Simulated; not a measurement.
# CaC2 (R-3m): phonon inputs changed, part 2 of 3

Aim: a phonon run on CaC2 (R-3m) at the usual settings, then tests of other inputs against it.

DFT r2SCAN, scalar-relativistic, plane waves, PAW.

So far, highest frequency on the path or at a solved wavevector (cm⁻¹): step 3 (the dispersion) 1953.

**5. Test: a typed displacement of 0.08 Å**

The change under test: a typed displacement of 0.08 Å. A short step drowns in force noise and a long one picks up anharmonic terms. Against the base run the input also has finite displacements, to which this key belongs, in place of linear response, in a 2×2×2 supercell and no typed dielectric and Born tensors.

The input, input.yaml:

```yaml
crystal:
  lattice:
    - [1.93100359, 1.1148654425, 3.9277786955]
    - [-1.93100359, 1.1148654425, 3.9277786955]
    - [0.0, -2.229730885, 3.9277786955]
  atoms:
    - { symbol: Ca, position: [0.0, 0.0, 0.0] }
    - { symbol: C, position: [0.552852901, 0.552852901, 0.552852901] }
    - { symbol: C, position: [0.447147099, 0.447147099, 0.447147099] }
kpoints:
  mp_grid: { grid: [6, 6, 6] }
hamiltonian:
  xc: r2scan
scf:
  occupations: { method: fixed }
output:
  eigenvalues: true
phonons:
  method: fd
  supercell: [2, 2, 2]
  temperatures: { t_max: 1000, t_step: 50 }
  qpath:
    path:
      - [[0.0, 0.0, 0.0], [0.5, 0.5, 0.5], [0.77962278, 0.22037722, 0.5]]
      - [[0.5, -0.22037722, 0.22037722], [0.5, 0.0, 0.0], [0.0, 0.0, 0.0], [0.36018861, -0.36018861, 0.0]]
      - [[0.63981139, 0.0, 0.36018861], [0.5, 0.0, 0.5], [0.0, 0.0, 0.0]]
    npoints: 10
  amplitude: 0.08
```

The run is started by

```console
> dft run input.yaml --threads 4 --pin off --max-ram 7168MiB --backend cpu --events-out ev --progress --plain --runs-dir out
```

Numbers of over 12 decimals in the logs are rounded to 6 here.

Output:

```text
[...]
Crystal: 24 atoms, lattice volume = 405.876 Å³
Basis set: ecut = 500 eV, 10313 PW (Γ), exchange–correlation on 432×432×432 points (216 copies of the dense FFT grid, shifted against one another)
Bands: 96, of which v1, the nominal top of the filled ones, is band 72 counted from 1 (71 counted from 0)
Symmetry: 96 space group operations
k-points: 6 of 27
[...]
SCF iter   1: F=—  HF=-18602.266021 eV  |F-HF|=—  |Δ(HF+E_count)|=         —  Δρ=3.13e-7  dr2=2.03e-10  dr2_τ=1.24e-11  ethr=6.94e-12  ⟨swp⟩=3.0  Hψ=1414  notcnv=0
[...]
SCF iter   2: F=-18602.266021 eV  HF=-18602.266021 eV  |F-HF|=7.28e-12  |Δ(HF+E_count)|=  2.18e-11  Δρ=1.62e-7  dr2=5.00e-11  dr2_τ=2.84e-12  ethr=1.00e-12  ⟨swp⟩=3.0  Hψ=1224  notcnv=0
SCF 1 converged in 2 iterations: F = -18602.266021 eV  dr2 = 5.00e-11
[...]
iter 1 solved again at ethr=1.00e-12 eV; its pass at ethr=3.10e-3 eV (dr2=5.54e-11 eV) is discarded
[...]
SCF iter   2: F=-18602.266021 eV  HF=-18602.266021 eV  |F-HF|=7.28e-12  |Δ(HF+E_count)|=  3.64e-12  Δρ=8.85e-8  dr2=1.58e-11  dr2_τ=6.29e-13  ethr=1.00e-12  ⟨swp⟩=3.0  Hψ=1197  notcnv=0
SCF 2 converged in 2 iterations: F = -18602.266021 eV  dr2 = 1.58e-11
Crystal: 3 atoms, lattice volume = 50.735 Å³
Basis set: ecut = 500 eV, 1275 PW (Γ), exchange–correlation on 144×144×144 points (64 copies of the dense FFT grid, shifted against one another)
Bands: 13, of which v1, the nominal top of the filled ones, is band 9 counted from 1 (8 counted from 0)
Symmetry: 12 space group operations
k-points: 68 of 216 (irreducible under 2 space group operations, time reversal used)
[...]
SCF iter   1: F=—  HF=-2325.283252 eV  |F-HF|=—  |Δ(HF+E_count)|=         —  Δρ=1.31e-6  dr2=6.40e-10  dr2_τ=1.00e-10  ethr=6.62e-7  ⟨swp⟩=3.1  Hψ=7222  notcnv=0  defer=132
eigensolver tolerance schedule: the retry pair's looser diagonalisation over-reported the residual by 186176.18 of it (diagonalisation noise at an unbounded share of the residual, at the tolerance the schedule requests for it); recorded, not acted on — ethr = c·dr2/N_el stays at c = 1.0e-1
[...]
SCF iter   2: F=—  HF=-2325.283251 eV  |F-HF|=—  |Δ(HF+E_count)|=   1.73e-7  Δρ=1.00e-6  dr2=6.72e-10  dr2_τ=1.42e-10  ethr=3.56e-12  ⟨swp⟩=4.5  Hψ=2381  notcnv=0  defer=53
[...]
SCF iter   4: F=-2325.283251 eV  HF=-2325.283251 eV  |F-HF|=3.09e-11  |Δ(HF+E_count)|=  3.55e-11  Δρ=3.37e-7  dr2=4.77e-11  dr2_τ=6.48e-12  ethr=1.00e-12  ⟨swp⟩=5.0  Hψ=4138  notcnv=0
SCF 3 converged in 4 iterations: F = -2325.283251 eV  dr2 = 4.77e-11
[...]
Symmetry: 2 space group operations
k-points: 10 of 27 (time reversal used)
[...]
SCF iter  11: F=-18602.247752 eV  HF=-18602.247752 eV  |F-HF|=3.64e-12  |Δ(HF+E_count)|=  3.27e-11  Δρ=4.33e-8  dr2=1.17e-11  dr2_τ=1.08e-12  ethr=1.00e-12  ⟨swp⟩=4.0  Hψ=2823  notcnv=0
SCF 4 converged in 11 iterations: F = -18602.247752 eV  dr2 = 1.17e-11
[...]
SCF iter  10: F=-18602.169254 eV  HF=-18602.169254 eV  |F-HF|=1.82e-11  |Δ(HF+E_count)|=  3.71e-10  Δρ=1.55e-7  dr2=9.24e-11  dr2_τ=1.51e-11  ethr=1.00e-12  ⟨swp⟩=3.0  Hψ=3622  notcnv=0
SCF 5 converged in 10 iterations: F = -18602.169254 eV  dr2 = 9.24e-11
[...]
SCF iter  10: F=-18602.170727 eV  HF=-18602.170727 eV  |F-HF|=7.28e-12  |Δ(HF+E_count)|=  1.38e-10  Δρ=3.92e-8  dr2=7.20e-12  dr2_τ=6.33e-13  ethr=1.00e-12  ⟨swp⟩=4.0  Hψ=3010  notcnv=0
SCF 6 converged in 10 iterations: F = -18602.170727 eV  dr2 = 7.20e-12
[...]
the harmonic batch is solved at displacements of 0.04 Å and a dr2 threshold of 1.0e-9 eV too, to whose constants those of the typed 0.08 Å and 1.0e-9 eV are held (scf.occupations.method, Limitations)
[...]
SCF 7 converged in 2 iterations: F = -18602.266021 eV  dr2 = 5.00e-11
[...]
SCF 8 converged in 2 iterations: F = -18602.266021 eV  dr2 = 1.58e-11
[...]
SCF 9 converged in 9 iterations: F = -18602.261478 eV  dr2 = 8.45e-11
[...]
SCF 10 converged in 10 iterations: F = -18602.241822 eV  dr2 = 1.82e-11
[...]
SCF 11 converged in 10 iterations: F = -18602.242020 eV  dr2 = 3.25e-11
WARN: the harmonic batch is taken at displacements of 0.04 Å and a dr2 threshold of 1.0e-9 eV from here on, in place of the typed 0.08 Å and 1.0e-9 eV, a step that its levels, its solves or its constants may not bear out (scf.occupations.method, Limitations); of what is allowed (1 % of a squared frequency or a pattern's product, and what the solves leave) the two part by 94.61
[...]
SCF 12 converged in 2 iterations: F = -18602.266021 eV  dr2 = 5.00e-11
[...]
SCF 13 converged in 2 iterations: F = -18602.266021 eV  dr2 = 1.58e-11
[...]
SCF 14 converged in 10 iterations: F = -18602.264887 eV  dr2 = 7.24e-12
[...]
SCF 15 converged in 10 iterations: F = -18602.259976 eV  dr2 = 4.95e-12
[...]
SCF 16 converged in 10 iterations: F = -18602.260004 eV  dr2 = 5.69e-12
the harmonic batch is taken at displacements of 0.02 Å and a dr2 threshold of 1.0e-9 eV from here on, in place of 0.04 Å and 1.0e-9 eV, a step that its levels, its solves or its constants may not bear out (scf.occupations.method, Limitations); of what is allowed (1 % of a squared frequency or a pattern's product, and what the solves leave) the two part by 18.09
[...]
SCF 17 converged in 2 iterations: F = -18602.266021 eV  dr2 = 5.00e-11
[...]
SCF iter   2: F=-18602.266021 eV  HF=-18602.266021 eV  |F-HF|=7.28e-12  |Δ(HF+E_count)|=  3.64e-12  Δρ=8.85e-8  dr2=1.58e-11  dr2_τ=6.29e-13  ethr=1.00e-12  ⟨swp⟩=3.0  Hψ=1197  notcnv=0
SCF 18 converged in 2 iterations: F = -18602.266021 eV  dr2 = 1.58e-11
[...]
SCF iter   9: F=-18602.265738 eV  HF=-18602.265738 eV  |F-HF|=3.64e-12  |Δ(HF+E_count)|=  2.18e-11  Δρ=5.42e-8  dr2=1.39e-11  dr2_τ=4.59e-13  ethr=1.00e-12  ⟨swp⟩=4.0  Hψ=2370  notcnv=0
SCF 19 converged in 9 iterations: F = -18602.265738 eV  dr2 = 1.39e-11
[...]
SCF iter   9: F=-18602.264511 eV  HF=-18602.264511 eV  |F-HF|=2.91e-11  |Δ(HF+E_count)|=  6.18e-11  Δρ=8.83e-8  dr2=4.18e-11  dr2_τ=5.92e-12  ethr=1.00e-12  ⟨swp⟩=4.2  Hψ=2910  notcnv=0
SCF 20 converged in 9 iterations: F = -18602.264511 eV  dr2 = 4.18e-11
[...]
SCF iter   9: F=-18602.264515 eV  HF=-18602.264515 eV  |F-HF|=2.18e-11  |Δ(HF+E_count)|=  6.18e-11  Δρ=9.08e-8  dr2=4.23e-11  dr2_τ=6.12e-12  ethr=1.00e-12  ⟨swp⟩=4.3  Hψ=2879  notcnv=0
SCF 21 converged in 9 iterations: F = -18602.264515 eV  dr2 = 4.23e-11
[...]
SCF iter   1: F=—  HF=-18602.266021 eV  |F-HF|=—  |Δ(HF+E_count)|=         —  Δρ=3.13e-7  dr2=2.03e-10  dr2_τ=1.24e-11  ethr=1.74e-12  ⟨swp⟩=3.0  Hψ=1414  notcnv=0
SCF iter   2: F=-18602.266021 eV  HF=-18602.266021 eV  |F-HF|=1.46e-11  |Δ(HF+E_count)|=  1.82e-11  Δρ=1.62e-7  dr2=4.98e-11  dr2_τ=2.82e-12  ethr=1.00e-12  ⟨swp⟩=4.0  Hψ=1461  notcnv=0
SCF 22 converged in 2 iterations: F = -18602.266021 eV  dr2 = 4.98e-11
[...]
SCF iter   2: F=-18602.266021 eV  HF=-18602.266021 eV  |F-HF|=3.64e-12  |Δ(HF+E_count)|=  1.46e-11  Δρ=8.85e-8  dr2=1.58e-11  dr2_τ=6.32e-13  ethr=1.00e-12  ⟨swp⟩=3.0  Hψ=1232  notcnv=0
SCF 23 converged in 2 iterations: F = -18602.266021 eV  dr2 = 1.58e-11
[...]
SCF iter   8: F=-18602.265950 eV  HF=-18602.265950 eV  |F-HF|=0.00e0  |Δ(HF+E_count)|=  7.28e-12  Δρ=7.01e-8  dr2=2.05e-11  dr2_τ=2.57e-12  ethr=1.00e-12  ⟨swp⟩=4.0  Hψ=2799  notcnv=0
SCF 24 converged in 8 iterations: F = -18602.265950 eV  dr2 = 2.05e-11
[...]
SCF iter   8: F=-18602.265643 eV  HF=-18602.265643 eV  |F-HF|=1.82e-11  |Δ(HF+E_count)|=  3.46e-10  Δρ=1.20e-7  dr2=6.70e-11  dr2_τ=7.26e-12  ethr=1.00e-12  ⟨swp⟩=5.0  Hψ=3327  notcnv=0
SCF 25 converged in 8 iterations: F = -18602.265643 eV  dr2 = 6.70e-11
[...]
SCF iter   8: F=-18602.265645 eV  HF=-18602.265645 eV  |F-HF|=1.82e-11  |Δ(HF+E_count)|=  3.27e-10  Δρ=1.23e-7  dr2=7.02e-11  dr2_τ=7.77e-12  ethr=1.00e-12  ⟨swp⟩=5.0  Hψ=3294  notcnv=0
SCF 26 converged in 8 iterations: F = -18602.265645 eV  dr2 = 7.02e-11
[...]
SCF converged after 2 iterations
Free energy (F): -18602.266021 eV
[...]
Internal energy: -18602.266021 eV  (E = F + TS)
E sigma→0 (E₀):  -18602.266021 eV
Fermi energy:    4.117643 eV
[...]
--- Forces (eV/Å), atoms counted from 1 ---
  atom   1  Ca     0.00000000    -0.00000000     0.00000000
  atom   2  C      0.00000000     0.00000000     0.00015008
  atom   3  C     -0.00000000    -0.00000000    -0.00015008
  atom   4  Ca     0.00000000     0.00000000     0.00000000
  atom   5  C      0.00000000     0.00000000     0.00015008
  atom   6  C     -0.00000000    -0.00000000    -0.00015008
  atom   7  Ca     0.00000000    -0.00000000    -0.00000000
  atom   8  C      0.00000000     0.00000000     0.00015008
  atom   9  C     -0.00000000    -0.00000000    -0.00015008
  atom  10  Ca     0.00000000    -0.00000000     0.00000000
  atom  11  C      0.00000000     0.00000000     0.00015008
  atom  12  C     -0.00000000    -0.00000000    -0.00015008
  atom  13  Ca     0.00000000     0.00000000    -0.00000000
  atom  14  C      0.00000000     0.00000000     0.00015008
  atom  15  C     -0.00000000    -0.00000000    -0.00015008
  atom  16  Ca     0.00000000    -0.00000000     0.00000000
  atom  17  C      0.00000000    -0.00000000     0.00015008
  atom  18  C     -0.00000000    -0.00000000    -0.00015008
  atom  19  Ca     0.00000000    -0.00000000    -0.00000000
  atom  20  C      0.00000000     0.00000000     0.00015008
  atom  21  C     -0.00000000     0.00000000    -0.00015008
  atom  22  Ca     0.00000000     0.00000000     0.00000000
  atom  23  C      0.00000000     0.00000000     0.00015008
  atom  24  C     -0.00000000    -0.00000000    -0.00015008
  max |Σ_I F_I| component: 4.34e-18 eV/Å
--- Band table (eV; the first three rows and the last of 6) ---
  k-point 0: bands = [... 68 lower, 2.9186, 3.3648, 3.3648, 4.1176, 7.2174, 7.2174, 7.2174, 7.6939, ... 20 higher]
  k-point 1: bands = [... 68 lower, 3.0355, 3.1514, 3.2436, 3.8547, 7.6848, 7.6848, 7.8306, 7.9774, ... 20 higher]
  k-point 2: bands = [... 68 lower, 3.1572, 3.1572, 3.1855, 3.7012, 7.6890, 7.7407, 7.7407, 8.0531, ... 20 higher]
  k-point 5: bands = [... 68 lower, 3.1412, 3.1634, 3.1634, 3.4494, 7.9249, 8.0007, 8.0007, 8.3290, ... 20 higher]
--- Phonons: 3 displaced members + reference (amplitude 0.005 Å, Σ member SCF iterations 24) ---
  symmetry images taken by strict's conditions (phonons.symmetry_images: auto; settled by no image being taken that strict refuses)
  ASR residual: 2.041e-3 → 0.000e0 eV/Å²; symmetrization residual: 5.911e-4 eV/Å²
  largest component of a force at the reference: 1.5e-4 eV/Å
  ASR residual per site (eV/Å²): 1.51e-3 2.04e-3 2.04e-3
  Γ frequencies (cm⁻¹): 0.00 0.00 0.00 227.76 241.66 241.66 268.21 268.21 1951.19
  Unit cell's response to a homogeneous field, on a k mesh of 6×6×6: 2 representative field directions (Σ response iterations 14)
  ε∞ (high-frequency dielectric tensor):
        3.200064     0.000000     0.000000
        0.000000     3.200064    -0.000000
        0.000000    -0.000000     4.291284
  ε⁰ (static dielectric tensor): not given — the deck does not say what the cell's rigid motions are, and on a molecule in a box or a wire the rigid rotations would enter the sum over the modes at Γ. For a crystal or a slab, whose only rigid motions are the translations, set phonons.rigid_motions: translations.
  Born effective charges Z* (e; rows j = field, columns β = displacement):
    site 0:
         2.30425    0.00000    0.00000
         0.00000    2.30425   -0.00000
         0.00000   -0.00000    2.47026
    site 1:
        -1.15212    0.00000   -0.00000
        -0.00000   -1.15212    0.00000
         0.00000    0.00000   -1.23513
    site 2:
        -1.15212    0.00000   -0.00000
         0.00000   -1.15212    0.00000
         0.00000    0.00000   -1.23513
  Z* charge neutrality: 3.370e-5 e pre-enforcement
  k-mesh period / interband length: 23.2 Å / 1.20 Å = 19.30 at k = (0.0000, -0.5000, -0.5000), direct gap 4.376 eV — 14 or more, which is no proof of convergence
  optical modes at Γ without the LO–TO term, one row a degenerate level:
      ω (cm⁻¹)  modes    IR ((D/Å)²/amu)
        227.76      1             9.3732
        241.66      2             0.0000
        268.21      2            16.3115
       1951.19      1             0.0000
  optical modes at Γ + LO–TO along q̂ = [1.0000, 0.0000, 0.0000]:
      ω (cm⁻¹)  modes    IR ((D/Å)²/amu)
        227.76      1             9.3732
        241.66      2             0.0000
        268.21      1             8.1557
        423.18      1             8.1557
       1951.19      1             0.0000
  optical modes at Γ + LO–TO along q̂ = [0.0000, 1.0000, 0.0000]:
      ω (cm⁻¹)  modes    IR ((D/Å)²/amu)
        227.76      1             9.3732
        241.66      2             0.0000
        268.21      1             8.1557
        423.18      1             8.1557
       1951.19      1             0.0000
  optical modes at Γ + LO–TO along q̂ = [0.0000, 0.0000, 1.0000]:
      ω (cm⁻¹)  modes    IR ((D/Å)²/amu)
        241.66      2             0.0000
        268.21      2            16.3115
        379.08      1             9.3732
       1951.19      1             0.0000
[...]
```

Elapsed: 10 min, on 4 threads of Arm Neoverse V2, shared host; peak memory 6 GiB.

Numbers from this step:

| Quantity | Value |
| --- | --- |
| atoms in the supercell | 24 |
| sum-rule residual before enforcement | 0.002041 eV/Å² |
| miss of the charge sum rule | 3.37e-5 e |
| lowest frequency on the path | -129.8 cm⁻¹ |
| lowest optical zone-centre mode | 227.8 cm⁻¹ |
| mean high-frequency dielectric constant | 3.564 |

Without the LO-TO term. Patterns of degenerate modes are one choice out of their space. The modes at Γ (shares of kinetic energy by element, %):

```tsv
mode	frequency (cm⁻¹)	symmetry	Ca %	C %
1	0.0	acoustic	63	37
2	0.0	acoustic	63	37
3	0.0	acoustic	63	37
4	227.8	A2u	37	63
5	241.7	Eg	0	100
6	241.7	Eg	0	100
7	268.2	Eu	37	63
8	268.2	Eu	37	63
9	1951.2	A1g	0	100
```

With finite displacements and a typed displacement of 0.08 Å in place of linear response, the modes at Γ move by up to 0.2 cm⁻¹. The program judged the typed step too long and went on with 0.005 Å, as its log says.

**6. Test: Gaussian smearing 0.3 eV**

The change under test: Gaussian smearing 0.3 eV. Smearing changes how the states near the Fermi level or the gap screen a displacement. Against the base run the input also has a 2×2×2 q mesh and no typed dielectric and Born tensors.

Edit input.yaml of step 5 so:

```diff
@@ -14,3 +14,3 @@
 scf:
-  occupations: { method: fixed }
+  occupations: { method: gaussian, width: 0.3 }
 output:
@@ -18,4 +18,4 @@
 phonons:
-  method: fd
-  supercell: [2, 2, 2]
+  method: dfpt
+  qmesh: [2, 2, 2]
   temperatures: { t_max: 1000, t_step: 50 }
@@ -27,2 +27 @@
     npoints: 10
-  amplitude: 0.08
```

Output:

```text
[...]
Crystal: 3 atoms, lattice volume = 50.735 Å³
Basis set: ecut = 500 eV, 1275 PW (Γ), exchange–correlation on 216×216×216 points (216 copies of the dense FFT grid, shifted against one another)
Bands: 13, of which v1, the nominal top of the filled ones, is band 9 counted from 1 (8 counted from 0)
Symmetry: 12 space group operations
k-points: 68 of 216 (irreducible under 2 space group operations, time reversal used)
[...]
SCF iter   1: F=—  HF=-2325.260309 eV  |F-HF|=—  |Δ(HF+E_count)|=         —  Δρ=6.11e-3  dr2=1.64e-2  dr2_τ=3.28e-1  ethr=1.77e-3  ⟨swp⟩=6.2  Hψ=5738  notcnv=0
[...]
SCF iter   9: F=-2325.283253 eV  HF=-2325.283253 eV  |F-HF|=4.55e-13  |Δ(HF+E_count)|=  9.09e-13  Δρ=4.70e-8  dr2=7.13e-13  dr2_τ=4.21e-14  ethr=1.00e-12  ⟨swp⟩=6.0  Hψ=3632  notcnv=0
SCF 1 converged in 9 iterations: F = -2325.283253 eV  dr2 = 7.13e-13
[...]
Basis set: ecut = 500 eV, 1275 PW (Γ), exchange–correlation on 144×144×144 points (64 copies of the dense FFT grid, shifted against one another)
k-points: 32 of 216
[...]
SCF iter   5: F=-2325.283251 eV  HF=-2325.283251 eV  |F-HF|=1.36e-12  |Δ(HF+E_count)|=  2.73e-12  Δρ=2.39e-8  dr2=1.31e-13  dr2_τ=2.61e-14  ethr=1.00e-12  ⟨swp⟩=2.4  Hψ=854  notcnv=0
SCF 2 converged in 5 iterations: F = -2325.283251 eV  dr2 = 1.31e-13
[...]
SCF iter   4: F=-2325.283251 eV  HF=-2325.283251 eV  |F-HF|=3.68e-11  |Δ(HF+E_count)|=  3.96e-11  Δρ=3.41e-7  dr2=5.35e-11  dr2_τ=7.10e-12  ethr=1.00e-12  ⟨swp⟩=5.0  Hψ=4151  notcnv=0
SCF 3 converged in 4 iterations: F = -2325.283251 eV  dr2 = 5.35e-11
[...]
SCF converged after 9 iterations
Free energy (F): -2325.283253 eV
[...]
Internal energy: -2325.283253 eV  (E = F + TS)
E sigma→0 (E₀):  -2325.283253 eV
Fermi energy:    5.651861 eV
[...]
--- Band table (eV; the first three rows and the last of 68) ---
  k-point 0: bands = [... 5 lower, 1.0105, 1.3263, 3.3648, 3.3648, 7.6939, 7.6939, 8.9987, 10.3188]
  k-point 1: bands = [... 5 lower, 0.6090, 1.5983, 3.0355, 3.1514, 7.9774, 8.0760, 9.5213, 10.3251]
  k-point 2: bands = [... 5 lower, 0.1428, 1.5305, 2.7824, 2.8285, 8.7028, 9.0403, 10.2158, 10.8149]
  k-point 67: bands = [... 5 lower, -1.2722, 2.6627, 2.6627, 4.1176, 10.4157, 10.5066, 10.7423, 10.7423]
[...]
ASR residual: 2.530e-4 → 0.000e0 eV/Å²; symmetrization residual: 2.093e-6 eV/Å²
  ASR residual per site (eV/Å²): 2.27e-5 2.53e-4 2.53e-4
  Γ frequencies (cm⁻¹): 0.00 0.00 0.00 227.62 241.83 241.83 268.22 268.22 1951.22
[...]
ε∞ (high-frequency dielectric tensor):
        3.200064     0.000000     0.000000
        0.000000     3.200064    -0.000000
        0.000000    -0.000000     4.291284
[...]
Born effective charges Z* (e; rows j = field, columns β = displacement):
    site 0:
         2.30425    0.00000    0.00000
         0.00000    2.30425   -0.00000
         0.00000   -0.00000    2.47026
    site 1:
        -1.15212   -0.00000   -0.00000
         0.00000   -1.15212    0.00000
         0.00000    0.00000   -1.23513
    site 2:
        -1.15212   -0.00000   -0.00000
         0.00000   -1.15212    0.00000
         0.00000    0.00000   -1.23513
  Z* charge neutrality: 3.408e-5 e pre-enforcement
[...]
optical modes at Γ without the LO–TO term, one row a degenerate level:
      ω (cm⁻¹)  modes    IR ((D/Å)²/amu)
        227.62      1             9.3732
        241.83      2             0.0000
        268.22      2            16.3115
       1951.22      1             0.0000
  optical modes at Γ + LO–TO along q̂ = [1.0000, 0.0000, 0.0000]:
      ω (cm⁻¹)  modes    IR ((D/Å)²/amu)
        227.62      1             9.3732
        241.83      2             0.0000
        268.22      1             8.1557
        423.18      1             8.1557
       1951.22      1             0.0000
  optical modes at Γ + LO–TO along q̂ = [0.0000, 1.0000, 0.0000]:
      ω (cm⁻¹)  modes    IR ((D/Å)²/amu)
        227.62      1             9.3732
        241.83      2             0.0000
        268.22      1             8.1557
        423.18      1             8.1557
       1951.22      1             0.0000
  optical modes at Γ + LO–TO along q̂ = [0.0000, 0.0000, 1.0000]:
      ω (cm⁻¹)  modes    IR ((D/Å)²/amu)
        241.83      2             0.0000
        268.22      2            16.3115
        378.99      1             9.3732
       1951.22      1             0.0000
--- Phonons (arbitrary-q DFPT): 4 irreducible q on the 2×2×2 mesh ---
[...]
interpolated dispersion: 74 rows × 9 modes
[...]
```

Elapsed: 2.4 min, on 4 threads; peak memory 3.3 GiB.

This step gave:

```
sum-rule residual before enforcement                  : 2.53e-4 eV/Å²
miss of the charge sum rule                           : 3.41e-5 e
lowest frequency on the path                          : -129.6 cm⁻¹
lowest optical zone-centre mode                       : 227.6 cm⁻¹
lowest mode on the q mesh (acoustic modes at Γ apart) : -129.6 cm⁻¹
```

Frequencies (cm⁻¹) solved at each irreducible wavevector; negative means imaginary. Frequencies by wavevector, by row:

```tsv
q in reciprocal lattice units	star	mode 1	mode 2	mode 3	mode 4	mode 5	mode 6	mode 7	mode 8	mode 9
0 0 0	1	0	0	0	227.6	241.8	241.8	268.2	268.2	1951
0 0 -0.5	3	-115.8	128.9	204.3	225.9	241.5	253.8	300.1	347.8	1953
0 -0.5 -0.5	3	105.9	132.2	139.6	209.9	252	287	291.1	303.3	1952
-0.5 -0.5 -0.5	1	-129.6	-129.6	228.7	228.7	251.8	265.7	265.7	297	1953
```

Without the LO-TO term. Patterns of degenerate modes are one choice out of their space. Modes at Γ, with each element's share of the kinetic energy:

```tsv
mode	frequency (cm⁻¹)	symmetry	Ca %	C %
1	0.0	acoustic	63	37
2	0.0	acoustic	63	37
3	0.0	acoustic	63	37
4	227.6	A2u	37	63
5	241.8	Eg	0	100
6	241.8	Eg	0	100
7	268.2	Eu	37	63
8	268.2	Eu	37	63
9	1951.2	A1g	0	100
```

With Gaussian smearing 0.3 eV the modes at Γ move by less than 0.1 cm⁻¹. The gap is many times the width, so the smearing changes the occupations by next to nothing.

[end of part 2 of 3]

[Logs are printed without paths, hosts, clocks, repeated set-up lines and the standing remarks that a program may print on its own settings, such as how far it seeks lower states.]

[Hosts, paths, dates, database ids (printed as entryN), source tags and the programs' standing remarks are cut or masked in the printed files.]
